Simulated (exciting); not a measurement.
**Electron–core-hole interaction in the S K spectrum of HfS2**

How far do the exchange and direct terms reshape the S K edge of HfS2?

Method: X-ray absorption, core-level Bethe-Salpeter equation, exchange and statically screened direct term, Tamm-Dancoff, all-electron LAPW+lo LDA, in exciting sodium.

### Step 1. Starting point

It takes space group P-3m1 (No. 164, trigonal). Conventional cell: a = 3.640 Å, b = 3.640 Å, c = 6.056 Å, α = 90.00°, β = 90.00°, γ = 120.00°. Nearest to Hf lie 6 S at 2.54 Å. S has 3 Hf at 2.54 Å nearest. Farther neighbours and most contacts between anions are not listed.

As a file:

```
Hf S
1.0
     3.63966    0.00000    0.00000
    -1.81983    3.15204    0.00000
     0.00000    0.00000    6.05556
Hf S
1 2
Direct
  0.00000 0.00000 0.00000
  0.33333 0.66667 0.23605
  0.66667 0.33333 0.76395
```

Differences between curves are given as r.m.s. difference over r.m.s. height.

### Step 2. The self-consistent potential

The species files are the program's own, with muffin-tin radii set in the input.

Contents of input.xml:

```
<input>
  <title>HfS2</title>
  <structure speciespath="." autormt="false" epslat="1.0e-5">
    <crystal>
      <basevect>6.8779684845 0.0000000000 0.0000000000</basevect>
      <basevect>-3.4389842423 5.9564954340 0.0000000000</basevect>
      <basevect>0.0000000000 0.0000000000 11.4433545968</basevect>
    </crystal>
    <species speciesfile="Hf.xml" rmt="2.300">
      <atom coord="0.0000000000 0.0000000000 0.0000000000"/>
    </species>
    <species speciesfile="S.xml" rmt="2.300">
      <atom coord="0.3333333333 0.6666666667 0.2360479500"/>
      <atom coord="0.6666666667 0.3333333333 0.7639520500"/>
    </species>
  </structure>
  <groundstate do="fromscratch" xctype="LDA_PW" ngridk="5 5 2" rgkmax="7" gmaxvr="14" nempty="8" swidth="0.001" maxscl="100" epsengy="1e-5"/>
</input>
```

Run with:

```
$ OMP_NUM_THREADS=1 mpirun -n 2 exciting
```

Output:

```text
EXCITING SODIUM started
********************************************************************************
* Ground-state run starting from atomic densities                              *
********************************************************************************
+ Starting initialization                                                      +
 Lattice vectors (cartesian) :
      6.8779684845      0.0000000000      0.0000000000
     -3.4389842423      5.9564954340      0.0000000000
      0.0000000000      0.0000000000     11.4433545968
 Reciprocal lattice vectors (cartesian) :
      0.9135234221      0.5274229937     -0.0000000000
      0.0000000000      1.0548459873      0.0000000000
      0.0000000000     -0.0000000000      0.5490684794
 Unit cell volume                           :     468.8180783623
 Brillouin zone volume                      :       0.5290969459
 Species :    1 (Hf)
     parameters loaded from                 :    Hf.xml
     name                                   :    hafnium
     nuclear charge                         :     -72.00000000
     electronic charge                      :      72.00000000
     atomic mass                            :  325367.36570000
     muffin-tin radius                      :       2.30000000
     # of radial points in muffin-tin       :     600
     atomic positions (lattice) :
       1 :   0.00000000  0.00000000  0.00000000
 Species :    2 (S)
     parameters loaded from                 :    S.xml
     name                                   :    sulphur
     nuclear charge                         :     -16.00000000
     electronic charge                      :      16.00000000
     atomic mass                            :   58452.74216000
     muffin-tin radius                      :       2.30000000
     # of radial points in muffin-tin       :     300
     atomic positions (lattice) :
       1 :   0.33333333  0.66666667  0.23604795
       2 :   0.66666667  0.33333333  0.76395205
 Total number of atoms per unit cell        :       3
 Spin treatment                             :    spin-unpolarised
 Number of Bravais lattice symmetries       :      24
 Number of crystal symmetries               :      12
 k-point grid                               :       5    5    2
 Total number of k-points                   :      10
 k-point set is reduced with crystal symmetries
 R^MT_min * |G+k|_max (rgkmax)              :       7.00000000
 Species with R^MT_min                      :       1 (Hf)
 Maximum |G+k| for APW functions            :       3.04347826
 Maximum |G| for potential and density      :      14.00000000
 G-vector grid sizes                        :      32    32    54
 Total number of G-vectors                  :   21747
 Maximum angular momentum used for
     APW functions                          :       8
     computing H and O matrix elements      :       8
     potential and density                  :       8
     inner part of muffin-tin               :       2
 Total nuclear charge                       :    -104.00000000
 Total electronic charge                    :     104.00000000
 Total core charge                          :      66.00000000
 Total valence charge                       :      38.00000000
 Number of empty states                     :       8
 Total number of valence states             :      28
 Maximum Hamiltonian size                   :     269
 Maximum number of plane-waves              :     234
 Total number of local-orbitals             :      35
 Exchange-correlation type                  :       3
     Perdew-Wang, Phys. Rev. B 45, 13244 (1992)
 Smearing scheme                            :    Gaussian
 Smearing width                             :       0.00100000
 Using multisecant Broyden potential mixing
+ Ending initialization                                                        +
********************************************************************************
* Groundstate module started                                                   *
********************************************************************************
 Output level for this task is set to normal
+ Self-consistent loop started                                                 +
 Density and potential initialised from atomic data
+ SCF iteration number :    1                                                  +
 Total energy                               :    -15869.96212439
 _______________________________________________________________
 Fermi energy                               :         0.15952685
 Kinetic energy                             :     17685.32158217
 Coulomb energy                             :    -33205.66982769
 Exchange energy                            :      -339.70010112
 Correlation energy                         :        -9.91377775
 DOS at Fermi energy (states/Ha/cell)       :         0.00000000
 Electron charges :
     core                                   :        66.00000000
     core leakage                           :         0.00008976
     valence                                :        38.00000000
     interstitial                           :         4.93947626
     charge in muffin-tin spheres :
                  atom     1    Hf          :        68.75196841
                  atom     2     S          :        15.15427766
                  atom     3     S          :        15.15427766
     total charge in muffin-tins            :        99.06052374
     total charge                           :       104.00000000
 Estimated fundamental gap                  :         0.08114143
        valence-band maximum at    1      0.0000  0.0000  0.0000
     conduction-band minimum at    8      0.4000  0.0000  0.5000
[... further iterations ...]
| Convergence targets achieved. Performing final SCF iteration                 +
 Total energy                               :    -15884.97574785
 _______________________________________________________________
 Fermi energy                               :         0.16152903
 Kinetic energy                             :     17673.03315039
 Coulomb energy                             :    -33208.34302104
 Exchange energy                            :      -339.75373330
 Correlation energy                         :        -9.91214389
 DOS at Fermi energy (states/Ha/cell)       :         0.00000000
 Electron charges :
     core                                   :        66.00000000
     core leakage                           :         0.00009044
     valence                                :        38.00000000
     interstitial                           :         5.17251499
     charge in muffin-tin spheres :
                  atom     1    Hf          :        69.06673397
                  atom     2     S          :        14.88037552
                  atom     3     S          :        14.88037552
     total charge in muffin-tins            :        98.82748501
     total charge                           :       104.00000000
 Estimated fundamental gap                  :         0.04115648
        valence-band maximum at    1      0.0000  0.0000  0.0000
     conduction-band minimum at    8      0.4000  0.0000  0.5000
+ Self-consistent loop stopped                                                 +
 STATE.OUT is written
********************************************************************************
* Groundstate module stopped                                                   *
********************************************************************************
 Total time spent (seconds)                 :        85.21
- CAUTION! Warnings have been written in file WARNING.OUT !                    -
| EXCITING SODIUM stopped                                                      =
```

Run time: 87 s. Hardware: 2 MPI ranks of Intel Xeon at 2.50GHz (Skylake/Cascade Lake), shared host.

The warnings file holds hints only, no warning.

The mesh shows a gap of 1.12 eV. Core levels (Dirac, from the valence top):

```csv
atom,level,energy (eV)
S,1s1/2,-2389.4
S,2s1/2,-203.4
S,2p1/2,-150.0
S,2p3/2,-148.7
```

### Step 3. A richer basis for the empty states

Each species file gets more local orbitals, built from u and its energy derivative at 0.15 Ha and u at 0.9 Ha.

input.xml is that of step 2.

Contents of SPECIES.xml, added lines:

```
<lo l="L">  <!-- L = 0, 1, 2, and 3 from Cs on -->
  <wf matchingOrder="0" trialEnergy="0.1500" searchE="false"/>
  <wf matchingOrder="1" trialEnergy="0.1500" searchE="false"/>
  <wf matchingOrder="0" trialEnergy="0.9000" searchE="false"/>
</lo>
```

Run with:

```
$ OMP_NUM_THREADS=1 mpirun -n 2 exciting
```

Output:

```text
EXCITING SODIUM started
********************************************************************************
* Ground-state run starting from atomic densities                              *
********************************************************************************
+ Starting initialization                                                      +
[... lattice and species ...]
 Spin treatment                             :    spin-unpolarised
 Number of Bravais lattice symmetries       :      24
[...]
+ Self-consistent loop stopped                                                 +
 STATE.OUT is written
********************************************************************************
* Groundstate module stopped                                                   *
********************************************************************************
 Total time spent (seconds)                 :        89.17
- CAUTION! Warnings have been written in file WARNING.OUT !                    -
| EXCITING SODIUM stopped                                                      =
[key lines of the parts left out:]
Total energy                               :    -15884.97730686
Fermi energy                               :         0.16188456
```

Run time: 92 s. Hardware: 2 MPI ranks.

Against the first ground state the total energy moves by -14 meV an atom and the gap by 0.00 eV.

(Part 1 of 3 ends here.)

[Banner, clock and machine lines of the logs are left out without a mark of their own.]

[Logs are printed without paths, hosts, clocks, repeated set-up lines and the standing remarks that a program may print on its own settings, such as how far it seeks lower states.]

[Hosts, paths, dates, database ids (printed as entryN), source tags and the programs' standing remarks are cut or masked in the printed files.]
